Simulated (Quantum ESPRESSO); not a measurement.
# LaMnO3: parallel and opposed starts, part 2 of 2

A self-consistent run ends on one state, which hangs on the start. Several orders of LaMnO3 are started in Quantum ESPRESSO and their energies compared.

Quantum ESPRESSO 7.5; PBEsol; plane waves with GBRV 1.5 PBEsol potentials, no spin-orbit coupling.

So far: The structure; Run 1, typed as ferro ++.

**3. Run 2, typed as antiferro +−**

pw.in

```
&CONTROL
  calculation = 'scf'
  prefix = 'pwscf'
  outdir = './tmp'
  pseudo_dir = './pseudo'
  disk_io = 'nowf'
/
&SYSTEM
  ibrav = 0
  celldm(1) = 8
  nat = 10
  ntyp = 4
  ecutwfc = 40
  ecutrho = 280
  nbnd = 58
  occupations = 'smearing'
  smearing = 'fd'
  degauss = 0.00367493
  nspin = 2
  starting_magnetization(1) = 0
  starting_magnetization(2) = 0.3
  starting_magnetization(3) = -0.3
  starting_magnetization(4) = 0
/
&ELECTRONS
  conv_thr = 2d-08
  electron_maxstep = 150
  mixing_beta = 0.3
/
ATOMIC_SPECIES
La    138.9055 la_pbesol_v1.uspp.F.UPF
Mn1    54.9380 mn_pbesol_v1.5.uspp.F.UPF
Mn2    54.9380 mn_pbesol_v1.5.uspp.F.UPF
O      15.9990 o_pbesol_v1.2.uspp.F.UPF
CELL_PARAMETERS alat
   0.6496878416463    0.3750974502687    1.0453335012643
  -0.6496878416463    0.3750974502687    1.0453335012643
   0.0000000000000   -0.7501949005373    1.0453335012643
ATOMIC_POSITIONS crystal
La      0.7500000000    0.7500000000    0.7500000000
La      0.2500000000    0.2500000000    0.2500000000
Mn1     0.0000000000    0.0000000000    0.0000000000
Mn2     0.5000000000    0.5000000000    0.5000000000
O       0.8067000000    0.6933000000    0.2500000000
O       0.2500000000    0.8067000000    0.6933000000
O       0.6933000000    0.2500000000    0.8067000000
O       0.1933000000    0.3067000000    0.7500000000
O       0.7500000000    0.1933000000    0.3067000000
O       0.3067000000    0.7500000000    0.1933000000
K_POINTS automatic
4 4 4 0 0 0
```

On the command line:

```console
$ OMP_NUM_THREADS=1 mpirun -n 4 pw.x -nk 4 -in pw.in > pw.out
```

The program printed:

```text
[banner, memory and clock lines left out]
Program PWSCF v.7.5 starts

     Message from routine setup:
     using ibrav=0 with symmetry is DISCOURAGED, use correct ibrav instead

     bravais-lattice index     =            0
     lattice parameter (alat)  =       8.0000  a.u.
     unit-cell volume          =     782.5731 (a.u.)^3
     number of atoms/cell      =           10
     number of atomic types    =            4
     number of electrons       =        88.00
     number of Kohn-Sham states=           58
     kinetic-energy cutoff     =      40.0000  Ry
     charge density cutoff     =     280.0000  Ry
     scf convergence threshold =      2.0E-08
     mixing beta               =       0.3000
     number of iterations used =            8  plain     mixing
     Exchange-correlation= SLA  PW   PSX  PSC
                           (   1   4  10   8   0   0   0)

     celldm(1)=   8.000000  celldm(2)=   0.000000  celldm(3)=   0.000000
     celldm(4)=   0.000000  celldm(5)=   0.000000  celldm(6)=   0.000000

     crystal axes: (cart. coord. in units of alat)
               a(1) = (   0.649688   0.375097   1.045334 )
               a(2) = (  -0.649688   0.375097   1.045334 )
               a(3) = (   0.000000  -0.750195   1.045334 )

     reciprocal axes: (cart. coord. in units 2 pi/alat)
               b(1) = (  0.769600  0.444329  0.318877 )
               b(2) = ( -0.769600  0.444329  0.318877 )
               b(3) = (  0.000000 -0.888658  0.318877 )

     PseudoPot. # 1 for La read from file:
     la_pbesol_v1.uspp.F.UPF
     Pseudo is Ultrasoft + core correction, Zval = 11.0

     PseudoPot. # 2 for Mn read from file:
     mn_pbesol_v1.5.uspp.F.UPF
     Pseudo is Ultrasoft + core correction, Zval = 15.0

     PseudoPot. # 3 for Mn read from file:
     mn_pbesol_v1.5.uspp.F.UPF
     Pseudo is Ultrasoft + core correction, Zval = 15.0

     PseudoPot. # 4 for O  read from file:
     o_pbesol_v1.2.uspp.F.UPF
     Pseudo is Ultrasoft + core correction, Zval =  6.0

     atomic species   valence    mass     pseudopotential
     La               11.00   138.90550     La( 1.00)
     Mn1              15.00    54.93800     Mn( 1.00)
     Mn2              15.00    54.93800     Mn( 1.00)
     O                 6.00    15.99900     O ( 1.00)

     Starting magnetic structure
     atomic species   magnetization
     La              0.000
     Mn1             0.300
     Mn2            -0.300
     O               0.000

      6 Sym. Ops., with inversion, found

   Cartesian axes

     site n.     atom                  positions (alat units)
         1        La     tau(   1) = (   0.0000000   0.0000000   2.3520004  )
         2        La     tau(   2) = (   0.0000000   0.0000000   0.7840001  )
         3        Mn1    tau(   3) = (   0.0000000   0.0000000   0.0000000  )
         4        Mn2    tau(   4) = (   0.0000000   0.0000000   1.5680003  )
         5        O      tau(   5) = (   0.0736746   0.3750975   1.8293336  )
         6        O      tau(   6) = (  -0.3616812  -0.1237446   1.8293336  )
         7        O      tau(   7) = (   0.2880066  -0.2513528   1.8293336  )
         8        O      tau(   8) = (  -0.0736746  -0.3750975   1.3066669  )
         9        O      tau(   9) = (   0.3616812   0.1237446   1.3066669  )
        10        O      tau(  10) = (  -0.2880066   0.2513528   1.3066669  )

     number of k points=    14  Fermi-Dirac smearing, width (Ry)=  0.0037
                       cart. coord. in units 2pi/alat
        k(    1) = (   0.0000000   0.0000000   0.0000000), wk =   0.0156250
        k(    2) = (   0.0000000  -0.2221645   0.0797194), wk =   0.0937500
        k(    3) = (  -0.0000000   0.4443290  -0.1594387), wk =   0.0468750
        k(    4) = (  -0.1924001  -0.1110822   0.1594387), wk =   0.0937500
        k(    5) = (  -0.1924001   0.5554112  -0.0797194), wk =   0.0937500
        [... 9 further k-points ...]

     Dense  grid:    61977 G-vectors     FFT dimensions: (  60,  60,  60)

     Smooth grid:    26739 G-vectors     FFT dimensions: (  45,  45,  45)

     Check: negative core charge=   -0.000026
     Generating pointlists ...
     new r_m :   0.2376 (alat units)  1.9008 (a.u.) for type    1
     new r_m :   0.1910 (alat units)  1.5281 (a.u.) for type    2
     new r_m :   0.1910 (alat units)  1.5281 (a.u.) for type    3
     new r_m :   0.1910 (alat units)  1.5281 (a.u.) for type    4

     Initial potential from superposition of free atoms

     starting charge      86.9411, renormalised to      88.0000

     negative rho (up, down):  7.680E-02 7.680E-02
     Starting wfcs are   90 randomized atomic wfcs

     Self-consistent Calculation

     iteration #  1     ecut=    40.00 Ry     beta= 0.30
     Davidson diagonalization with overlap
     ethr =  1.00E-02,  avg # of iterations =  2.0

     negative rho (up, down):  7.286E-02 7.287E-02

     total energy              =    -820.19049941 Ry
     estimated scf accuracy    <       3.20982388 Ry

     total magnetization       =     0.00 Bohr mag/cell
     absolute magnetization    =     7.17 Bohr mag/cell

     iteration #  2     ecut=    40.00 Ry     beta= 0.30
     Davidson diagonalization with overlap
     ethr =  3.65E-03,  avg # of iterations =  3.5

     negative rho (up, down):  6.940E-02 6.940E-02

     total energy              =    -820.89694314 Ry
     estimated scf accuracy    <       0.16926628 Ry

     total magnetization       =    -0.01 Bohr mag/cell
     absolute magnetization    =     7.55 Bohr mag/cell

     [... further iterations left out ...]

     iteration # 19     ecut=    40.00 Ry     beta= 0.30
     Davidson diagonalization with overlap
     ethr =  3.86E-11,  avg # of iterations =  4.9

     negative rho (up, down):  5.674E-02 5.676E-02

     total energy              =    -820.96732628 Ry
     estimated scf accuracy    <       0.00000005 Ry

     total magnetization       =     0.01 Bohr mag/cell
     absolute magnetization    =     6.57 Bohr mag/cell

     iteration # 20     ecut=    40.00 Ry     beta= 0.30
     Davidson diagonalization with overlap
     ethr =  3.86E-11,  avg # of iterations =  3.6

     negative rho (up, down):  5.674E-02 5.676E-02

     Magnetic moment per site  (integrated on atomic sphere of radius R)
     atom   1 (R=0.238)  charge=  6.4276  magn=  0.0000
     atom   2 (R=0.238)  charge=  6.4276  magn=  0.0000
     atom   3 (R=0.191)  charge= 11.9699  magn=  2.7648
     atom   4 (R=0.191)  charge= 11.9697  magn= -2.7571
     atom   5 (R=0.191)  charge=  5.3927  magn=  0.0001
     atom   6 (R=0.191)  charge=  5.3927  magn=  0.0001
     atom   7 (R=0.191)  charge=  5.3927  magn=  0.0001
     atom   8 (R=0.191)  charge=  5.3927  magn=  0.0001
     atom   9 (R=0.191)  charge=  5.3927  magn=  0.0001
     atom  10 (R=0.191)  charge=  5.3927  magn=  0.0001

     End of self-consistent calculation

     [... lines left out ...]
     the Fermi energy is    14.8070 ev

!    total energy              =    -820.96732629 Ry
     estimated scf accuracy    <       0.00000001 Ry
     smearing contrib. (-TS)   =      -0.00354492 Ry
     internal energy E=F+TS    =    -820.96378136 Ry

     The total energy is F=E-TS. E is the sum of the following terms:
     one-electron contribution =    -289.93748440 Ry
     hartree contribution      =     202.58373253 Ry
     xc contribution           =    -194.20816584 Ry
     ewald contribution        =    -539.40186366 Ry

     total magnetization       =     0.01 Bohr mag/cell
     absolute magnetization    =     6.57 Bohr mag/cell

     convergence has been achieved in  20 iterations
```

It took 70 s on 4 MPI ranks of Intel Xeon Platinum 8488C (Sapphire Rapids), shared host; peak memory 1.2 GiB; 4.7 min of CPU time.

Spin moment in the atom's sphere by atom:

```tsv
atom	spin moment in the atom's sphere (μB)
La1	0.00
La2	0.00
Mn3	2.76
Mn4	-2.76
O5	0.00
O6	0.00
O7	0.00
O8	0.00
O9	0.00
O10	0.00
```

Numbers from this step:

- smearing term TS: 0.04823 eV
- magnetization: 0.01 μB
- absolute magnetization: 6.567 μB
- final state: antiferromagnetic

**4. Ranking**

An order is kept where moments of 0.15 μB or more survive with the typed signs; meshes match where a doubled cell samples the same k points as the first cell.

Orders:

```tsv
start	final state	typed order kept	energy over the lowest (meV a seeded atom)	largest site moment (μB)	net moment (μB a cell of the first run)	mesh matched	CPU time (s)
ferro ++	ferromagnetic	yes	0	2.994	7.381	yes	215.3
antiferro +-	antiferromagnetic	yes	260.9	2.765	0.009703	yes	280.8
```

**5. Summary of results**

| Property | Result |
| --- | --- |
| lowest state found | ferromagnetic (from ferro ++) |
| largest site moment | 2.99 μB |
| next state with moments | antiferromagnetic, 261 meV a seeded atom higher |

What this shows: This is the lowest of 2 collinear or spinless starts, no proof of the ground state. No Hubbard term acts here. In such compounds local and semilocal functionals without one often delocalise the d electrons, and can shrink or lose moments and miss the size, sign and order of the couplings. The smearing term is large for its width, so states at the Fermi level are partly filled: at this level the cell is a metal or has a gap of a few widths at most. By charge balance Mn is d4; such ions mostly distort their surroundings (Jahn–Teller), and their compounds are mostly insulators, which a run without U in an unrelaxed cell can miss.

[Logs and program files are shortened in this print: banners, set-up blocks, solver, clock and traceback lines can be left out without a mark of their own.]

[Logs are printed without paths, hosts, clocks, repeated set-up lines and the standing remarks that a program may print on its own settings, such as how far it seeks lower states.]

[Hosts, paths, dates, database ids (printed as entryN), source tags and the programs' standing remarks are cut or masked in the printed files.]

[Where a cell is said to come from a database of computed structures, the database is the Materials Project.]
